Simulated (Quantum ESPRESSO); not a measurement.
# GaP under biaxial strain, [001] free, part 2 of 4

How do the gap, the valleys and the masses of GaP change in a film strained to its substrate, grown along [001]? The cell was relaxed beforehand at this level; its volume lies 1.1 % under that of the starting entry.

Quantum ESPRESSO 7.5; DFT PBEsol, scalar-relativistic, plane waves, GBRV ultrasoft pseudopotentials.

So far, gap (eV): step 4 (band edges, strain +0 %) 1.45; step 6 (strain -0.005) 1.39.

## 8. Band edges, strain +0.5 %

The input, bands.in:

```
 &control
  verbosity = 'high'
    calculation='bands',
    prefix='x',
    outdir='./tmp',
    pseudo_dir='./pseudo',
 /
 &system
  nbnd = 20
    ibrav=0,
    nat=2,
    ntyp=2,
    ecutwfc=45.0,
    ecutrho=270.0,
    occupations='smearing',
    smearing='gaussian',
    degauss=0.001,
 /
 &electrons
  diago_full_acc = .true.
  diago_thr_init = 1.0d-9
    conv_thr=1.0d-10,
    mixing_beta=0.7,
    electron_maxstep=100,
 /
ATOMIC_SPECIES
 Ga     69.7230  Ga.upf
 P      30.9738  P.upf
CELL_PARAMETERS angstrom
     0.000000000    2.728447928    2.702715990
     2.728447928    0.000000000    2.702715990
     2.728447928    2.728447928    0.000000000
ATOMIC_POSITIONS crystal
 Ga     0.000000000   0.000000000   0.000000000
 P      0.750000000   0.750000000   0.750000000
K_POINTS crystal
 212
  -0.428673448 -0.428673448  0.000000000 1
  -0.428673448 -0.411303609  0.017369839 1
  -0.411303609 -0.428673448  0.017369839 1
  -0.411467424 -0.411467424  0.000000000 1
  -0.416391117 -0.416391117  0.024564662 1
  -0.440955779 -0.416391117  0.000000000 1
  -0.416506952 -0.404224621  0.012282331 1
  -0.440839945 -0.428557614  0.012282331 1
      [... 204 more points cut here ...]
```

Command:

```bash
OMP_NUM_THREADS=1 mpirun -n 3 pw.x -nk 3 -in bands.in > bands.out
```

Log:

```text
[banner, memory and clock lines left out]
Program PWSCF v.7.5

     Atomic positions and unit cell read from directory:
     ./tmp/x.save/

     Message from routine setup:
     using ibrav=0 with symmetry is DISCOURAGED, use correct ibrav instead

     G-vector sticks info

     bravais-lattice index     =            0
     lattice parameter (alat)  =       7.2574  a.u.
     unit-cell volume          =     271.5553 (a.u.)^3
     number of atoms/cell      =            2
     number of atomic types    =            2
     number of electrons       =        24.00
[...]
18.4339  19.7549  21.3246  21.4047

          k = 0.0000 0.0244-0.6091 (  1380 PWs)   bands (ev):

[...]
18.4339  19.7549  21.3246  21.4047

          k = 0.0000 0.0000-0.5847 (  1383 PWs)   bands (ev):

[...]
18.1158  19.6182  21.7301  21.7301

     [... levels at further points cut ...]
          k = 0.0106-0.0106-0.0106 (  1395 PWs)   bands (ev):

   -86.1511 -86.1491 -86.1491  -6.7951  -6.7949  -6.7929  -6.6909  -6.6906
    -4.8508   7.6640   7.6937   7.7385   9.5344  11.5288  11.5490  11.5499
    16.3305  17.3165  17.4852  19.9312

     XML data file, pseudopotentials, collected wavefunctions
```

Elapsed: 21 s, on 3 MPI ranks of Intel Xeon at 2.80GHz (Skylake/Cascade Lake), shared host; peak memory 0.13 GiB.

Principal masses from central differences at 0.008 and 0.03 1/Å; none where several bands meet, where no mass tensor could be fitted or where the gap at the point is too small for a parabola; 0.04 and 0.08 1/Å away from Γ, extrapolated to zero step, since the plane-wave count jumps with k; none for the valence maximum, since another band lies close below it and the curvature changes within a few kT or between the two step lengths. Band extrema:

```
      band            point       k1       k2      k3  valleys in the zone  degeneracy  E - E_VBM (eV)  direct gap there (eV)  m1 (m_e)  m2 (m_e)  m3 (m_e)  DOS mass of one valley (m_e)  conductivity mass (m_e)  non-parabolicity (1/eV)
conduction  (-0.43,-0.43,0)  -0.4287  -0.4287       0                    2           1           1.367                  4.089     0.225     0.225      1.05                         0.376                    0.305                        -
conduction    (0,0.43,0.43)        0   0.4322  0.4322                    4           1           1.449                   4.11     0.224     0.226      1.14                         0.387                    0.307                        -
conduction        (0,0.5,0)        0      0.5       0                    4           1           1.563                  2.696     0.129     0.135      1.79                         0.315                    0.191                        -
   valence                Γ        0        0       0                    1           1               0                  1.754         -         -         -                             -                        -                        -
```

The gap is 1.367 eV, -78 meV against the first member of the series.

## 9. Cell, strain -1 %

The cell differs from the one that the last finished run ended in (c 3.859 → 3.801 Å, α 59.8 → 60.3°, β 59.8 → 60.3°, γ 60.3 → 59.4°; other edges change by under 0.2 %).

The input, scf.in:

```
 &control
    calculation='scf',
    prefix='x',
    outdir='./tmp',
    pseudo_dir='./pseudo',
    tprnfor=.true.,
    tstress=.true.,
 /
 &system
    ibrav=0,
    nat=2,
    ntyp=2,
    ecutwfc=45.0,
    ecutrho=270.0,
    occupations='smearing',
    smearing='gaussian',
    degauss=0.001,
 /
 &electrons
    conv_thr=1.0d-10,
    mixing_beta=0.7,
    electron_maxstep=100,
 /
ATOMIC_SPECIES
 Ga     69.7230  Ga.upf
 P      30.9738  P.upf
CELL_PARAMETERS angstrom
     0.000000000    2.687724824    2.739188700
     2.687724824    0.000000000    2.739188700
     2.687724824    2.687724824    0.000000000
ATOMIC_POSITIONS crystal
 Ga     0.000000000   0.000000000   0.000000000
 P      0.750000000   0.750000000   0.750000000
K_POINTS automatic
 8 8 8 0 0 0
```

Command:

```bash
OMP_NUM_THREADS=1 mpirun -n 3 pw.x -nk 3 -in scf.in > scf.out
```

Log:

```text
[banner, memory and clock lines left out]
Program PWSCF v.7.5

     Message from routine setup:
     using ibrav=0 with symmetry is DISCOURAGED, use correct ibrav instead

     G-vector sticks info

     bravais-lattice index     =            0
     lattice parameter (alat)  =       7.2520  a.u.
     unit-cell volume          =     267.0657 (a.u.)^3
     number of atoms/cell      =            2
     number of atomic types    =            2
[...]
Total force =     0.000000     Total SCF correction =     0.000000

     Computing stress (Cartesian axis) and pressure

          total   stress  (Ry/bohr**3)                   (kbar)     P=        9.67
   0.00009893   0.00000000   0.00000000           14.55        0.00        0.00
   0.00000000   0.00009893  -0.00000000            0.00       14.55       -0.00
  -0.00000000  -0.00000000  -0.00000063           -0.00       -0.00       -0.09

     XML data file, charge density, pseudopotentials, collected wavefunctions
[key lines of the parts left out:]
!    total energy              =    -430.53067106 Ry
the Fermi energy is     8.9528 ev
convergence has been achieved in  11 iterations
```

Wall time 10 s (3 MPI ranks); peak memory 0.13 GiB.

With a free strain of +0.90 %, built into this cell, the stress on the free axis is gone.

## 10. Band edges, strain -1 %

The input, bands.in:

```
 &control
  verbosity = 'high'
    calculation='bands',
    prefix='x',
    outdir='./tmp',
    pseudo_dir='./pseudo',
 /
 &system
  nbnd = 20
    ibrav=0,
    nat=2,
    ntyp=2,
    ecutwfc=45.0,
    ecutrho=270.0,
    occupations='smearing',
    smearing='gaussian',
    degauss=0.001,
 /
 &electrons
  diago_full_acc = .true.
  diago_thr_init = 1.0d-9
    conv_thr=1.0d-10,
    mixing_beta=0.7,
    electron_maxstep=100,
 /
ATOMIC_SPECIES
 Ga     69.7230  Ga.upf
 P      30.9738  P.upf
CELL_PARAMETERS angstrom
     0.000000000    2.687724824    2.739188700
     2.687724824    0.000000000    2.739188700
     2.687724824    2.687724824    0.000000000
ATOMIC_POSITIONS crystal
 Ga     0.000000000   0.000000000   0.000000000
 P      0.750000000   0.750000000   0.750000000
K_POINTS crystal
 265
  -0.437029312 -0.437029312  0.000000000 1
  -0.437029312 -0.419918724  0.017110588 1
  -0.419918724 -0.437029312  0.017110588 1
  -0.419591095 -0.419591095  0.000000000 1
  -0.424930299 -0.424930299  0.024198025 1
  -0.449128324 -0.424930299  0.000000000 1
  -0.424698630 -0.412599618  0.012099013 1
  -0.449359993 -0.437260981  0.012099013 1
      [... 257 more points cut here ...]
```

Command:

```bash
OMP_NUM_THREADS=1 mpirun -n 3 pw.x -nk 3 -in bands.in > bands.out
```

Log:

```text
[banner, memory and clock lines left out]
Program PWSCF v.7.5

     Atomic positions and unit cell read from directory:
     ./tmp/x.save/

     Message from routine setup:
     using ibrav=0 with symmetry is DISCOURAGED, use correct ibrav instead

     G-vector sticks info

     bravais-lattice index     =            0
     lattice parameter (alat)  =       7.2520  a.u.
     unit-cell volume          =     267.0657 (a.u.)^3
     number of atoms/cell      =            2
     number of atomic types    =            2
     number of electrons       =        24.00
[...]
18.7581  20.1590  21.4965  21.5574

          k = 0.0000 0.0244-0.6123 (  1369 PWs)   bands (ev):

[...]
18.7581  20.1590  21.4965  21.5574

          k =-0.0000-0.0000-0.5878 (  1379 PWs)   bands (ev):

[...]
18.4443  20.0475  21.8744  21.8744

     [... levels at further points cut ...]
          k = 0.0748 0.0184-0.0282 (  1378 PWs)   bands (ev):

   -85.9481 -85.9481 -85.9438  -6.6046  -6.6000  -6.5963  -6.4918  -6.4904
    -4.6964   7.3888   7.7704   7.8427  10.2864  11.6450  11.9525  12.0009
    16.9062  17.2407  17.5903  20.0516

     XML data file, pseudopotentials, collected wavefunctions
```

The job ended after 30 s (3 MPI ranks; peak memory 0.13 GiB; 89 s of CPU time).

Principal masses from central differences at 0.008 and 0.03 1/Å; none where several bands meet, where no mass tensor could be fitted or where the gap at the point is too small for a parabola; 0.04 and 0.08 1/Å away from Γ, extrapolated to zero step, since the plane-wave count jumps with k; further search points (duplicates, points on the flank of a listed extremum, points without a mass tensor) are left out. Band extrema:

```
      band            point      k1      k2      k3  valleys in the zone  degeneracy  E - E_VBM (eV)  direct gap there (eV)  m1 (m_e)  m2 (m_e)  m3 (m_e)  DOS mass of one valley (m_e)  conductivity mass (m_e)  non-parabolicity (1/eV)
conduction  (-0.44,-0.44,0)  -0.437  -0.437       0                    2           1           1.498                  4.166     0.223     0.223      1.32                         0.404                    0.309                        -
conduction    (0,0.43,0.43)       0  0.4301  0.4301                    4           1           1.335                  4.112     0.223     0.225      1.08                         0.379                    0.304                        -
conduction        (0,0.5,0)       0     0.5       0                    4           1           1.605                  2.721     0.127      0.14      1.79                         0.317                    0.193                        -
   valence                Γ       0       0       0                    1           2               0                  1.886         -         -         -                             -                        -                        -
```

The gap is 1.335 eV, -110 meV against the first member of the series.

## 11. Cell, strain +1 %

The cell differs from the one that the last finished run ended in (c 3.801 → 3.878 Å, α 60.3 → 59.7°, β 60.3 → 59.7°, γ 59.4 → 60.6°; other edges change by under 0.2 %).

scf.in, as its differences from that of step 9:

```diff
@@ -27,5 +27,5 @@
 CELL_PARAMETERS angstrom
-     0.000000000    2.687724824    2.739188700
-     2.687724824    0.000000000    2.739188700
-     2.687724824    2.687724824    0.000000000
+     0.000000000    2.742022296    2.689685135
+     2.742022296    0.000000000    2.689685135
+     2.742022296    2.742022296    0.000000000
 ATOMIC_POSITIONS crystal
```

Command:

```bash
OMP_NUM_THREADS=1 mpirun -n 3 pw.x -nk 3 -in scf.in > scf.out
```

Log:

```text
[banner, memory and clock lines left out]
Program PWSCF v.7.5

     Message from routine setup:
     using ibrav=0 with symmetry is DISCOURAGED, use correct ibrav instead

     G-vector sticks info

     bravais-lattice index     =            0
     lattice parameter (alat)  =       7.2584  a.u.
     unit-cell volume          =     272.9418 (a.u.)^3
     number of atoms/cell      =            2
     number of atomic types    =            2
[...]
Total force =     0.000000     Total SCF correction =     0.000000

     Computing stress (Cartesian axis) and pressure

          total   stress  (Ry/bohr**3)                   (kbar)     P=       -9.20
  -0.00009386  -0.00000000   0.00000000          -13.81       -0.00        0.00
  -0.00000000  -0.00009386   0.00000000           -0.00      -13.81        0.00
  -0.00000000   0.00000000   0.00000008           -0.00        0.00        0.01

     XML data file, charge density, pseudopotentials, collected wavefunctions
[key lines of the parts left out:]
!    total energy              =    -430.53086229 Ry
the Fermi energy is     8.4988 ev
convergence has been achieved in  12 iterations
```

The job ended after 13 s (3 MPI ranks; peak memory 0.13 GiB; 37 s of CPU time).

With a free strain of -0.93 %, built into this cell, the stress on the free axis is gone.

## 12. Band edges, strain +1 %

The input, bands.in:

```
 &control
  verbosity = 'high'
    calculation='bands',
    prefix='x',
    outdir='./tmp',
    pseudo_dir='./pseudo',
 /
 &system
  nbnd = 20
    ibrav=0,
    nat=2,
    ntyp=2,
    ecutwfc=45.0,
    ecutrho=270.0,
    occupations='smearing',
    smearing='gaussian',
    degauss=0.001,
 /
 &electrons
  diago_full_acc = .true.
  diago_thr_init = 1.0d-9
    conv_thr=1.0d-10,
    mixing_beta=0.7,
    electron_maxstep=100,
 /
ATOMIC_SPECIES
 Ga     69.7230  Ga.upf
 P      30.9738  P.upf
CELL_PARAMETERS angstrom
     0.000000000    2.742022296    2.689685135
     2.742022296    0.000000000    2.689685135
     2.742022296    2.742022296    0.000000000
ATOMIC_POSITIONS crystal
 Ga     0.000000000   0.000000000   0.000000000
 P      0.750000000   0.750000000   0.750000000
K_POINTS crystal
 212
  -0.424413781 -0.424413781  0.000000000 1
  -0.424413781 -0.406957525  0.017456256 1
  -0.406957525 -0.424413781  0.017456256 1
  -0.407290714 -0.407290714  0.000000000 1
  -0.412070344 -0.412070344  0.024686874 1
  -0.436757218 -0.412070344  0.000000000 1
  -0.412305944 -0.399962507  0.012343437 1
  -0.436521618 -0.424178181  0.012343437 1
      [... 204 more points cut here ...]
```

Command:

```bash
OMP_NUM_THREADS=1 mpirun -n 3 pw.x -nk 3 -in bands.in > bands.out
```

Log:

```text
[banner, memory and clock lines left out]
Program PWSCF v.7.5

     Atomic positions and unit cell read from directory:
     ./tmp/x.save/

     Message from routine setup:
     using ibrav=0 with symmetry is DISCOURAGED, use correct ibrav instead

     G-vector sticks info

     bravais-lattice index     =            0
     lattice parameter (alat)  =       7.2584  a.u.
     unit-cell volume          =     272.9418 (a.u.)^3
     number of atoms/cell      =            2
     number of atomic types    =            2
     number of electrons       =        24.00
[...]
18.3139  19.6174  21.3034  21.3922

          k =-0.0000 0.0245-0.6061 (  1387 PWs)   bands (ev):

[...]
18.3139  19.6174  21.3034  21.3922

          k = 0.0000 0.0000-0.5816 (  1391 PWs)   bands (ev):

[...]
17.9915  19.4707  21.7223  21.7223

     [... levels at further points cut ...]
          k = 0.0106-0.0106-0.0106 (  1395 PWs)   bands (ev):

   -86.2148 -86.2102 -86.2102  -6.8551  -6.8549  -6.8508  -6.7523  -6.7514
    -4.8793   7.5803   7.6084   7.7037   9.4235  11.4502  11.4919  11.4924
    16.2394  17.1554  17.4923  19.7660

     XML data file, pseudopotentials, collected wavefunctions
```

Elapsed: 29 s, on 3 MPI ranks; peak memory 0.13 GiB.

Principal masses from central differences at 0.008 and 0.03 1/Å; none where several bands meet, where no mass tensor could be fitted or where the gap at the point is too small for a parabola; 0.04 and 0.08 1/Å away from Γ, extrapolated to zero step, since the plane-wave count jumps with k. Band extrema:

```
      band            point       k1       k2      k3  valleys in the zone  degeneracy  E - E_VBM (eV)  direct gap there (eV)  m1 (m_e)  m2 (m_e)  m3 (m_e)  DOS mass of one valley (m_e)  conductivity mass (m_e)  non-parabolicity (1/eV)
conduction  (-0.42,-0.42,0)  -0.4244  -0.4244       0                    2           1           1.285                  4.057     0.225     0.225     0.995                          0.37                    0.304                        -
conduction    (0,0.43,0.43)        0   0.4332  0.4332                    4           1           1.451                  4.105     0.224     0.227      1.17                          0.39                    0.308                        -
conduction        (0,0.5,0)        0      0.5       0                    4           1           1.507                  2.627     0.126     0.138      1.78                         0.314                     0.19                        -
   valence                Γ        0        0       0                    1           1               0                  1.675     0.105     0.366     0.366                         0.241                      0.2                      8.2
```

The gap is 1.285 eV, -160 meV against the first member of the series.

## 13. Cell, strain -1.5 %

The cell differs from the one that the last finished run ended in (c 3.878 → 3.782 Å, α 59.7 → 60.5°, β 59.7 → 60.5°, γ 60.6 → 59.1°; other edges change by under 0.2 %).

scf.in, as its differences from that of step 11:

```diff
@@ -27,5 +27,5 @@
 CELL_PARAMETERS angstrom
-     0.000000000    2.742022296    2.689685135
-     2.742022296    0.000000000    2.689685135
-     2.742022296    2.742022296    0.000000000
+     0.000000000    2.674150457    2.750764081
+     2.674150457    0.000000000    2.750764081
+     2.674150457    2.674150457    0.000000000
 ATOMIC_POSITIONS crystal
```

Command:

```bash
OMP_NUM_THREADS=1 mpirun -n 3 pw.x -nk 3 -in scf.in > scf.out
```

Log:

```text
[banner, memory and clock lines left out]
Program PWSCF v.7.5

     Message from routine setup:
     using ibrav=0 with symmetry is DISCOURAGED, use correct ibrav instead

     G-vector sticks info

     bravais-lattice index     =            0
     lattice parameter (alat)  =       7.2497  a.u.
     unit-cell volume          =     265.4921 (a.u.)^3
     number of atoms/cell      =            2
     number of atomic types    =            2
[...]
Total force =     0.000000     Total SCF correction =     0.000000

     Computing stress (Cartesian axis) and pressure

          total   stress  (Ry/bohr**3)                   (kbar)     P=       14.80
   0.00015092   0.00000000  -0.00000000           22.20        0.00       -0.00
  -0.00000000   0.00015092   0.00000000           -0.00       22.20        0.00
  -0.00000000  -0.00000000  -0.00000006           -0.00       -0.00       -0.01

     XML data file, charge density, pseudopotentials, collected wavefunctions
[key lines of the parts left out:]
!    total energy              =    -430.53027961 Ry
the Fermi energy is     9.0762 ev
convergence has been achieved in  11 iterations
```

It took 12 s on 3 MPI ranks; peak memory 0.13 GiB.

With a free strain of +1.32 %, built into this cell, the stress on the free axis is gone.

[end of part 2 of 4]

[Launcher and loader lines and one remark on files are left out of these logs.]

[Logs are printed without paths, hosts, clocks, repeated set-up lines and the standing remarks that a program may print on its own settings, such as how far it seeks lower states.]

[Hosts, paths, dates, database ids (printed as entryN), source tags and the programs' standing remarks are cut or masked in the printed files.]
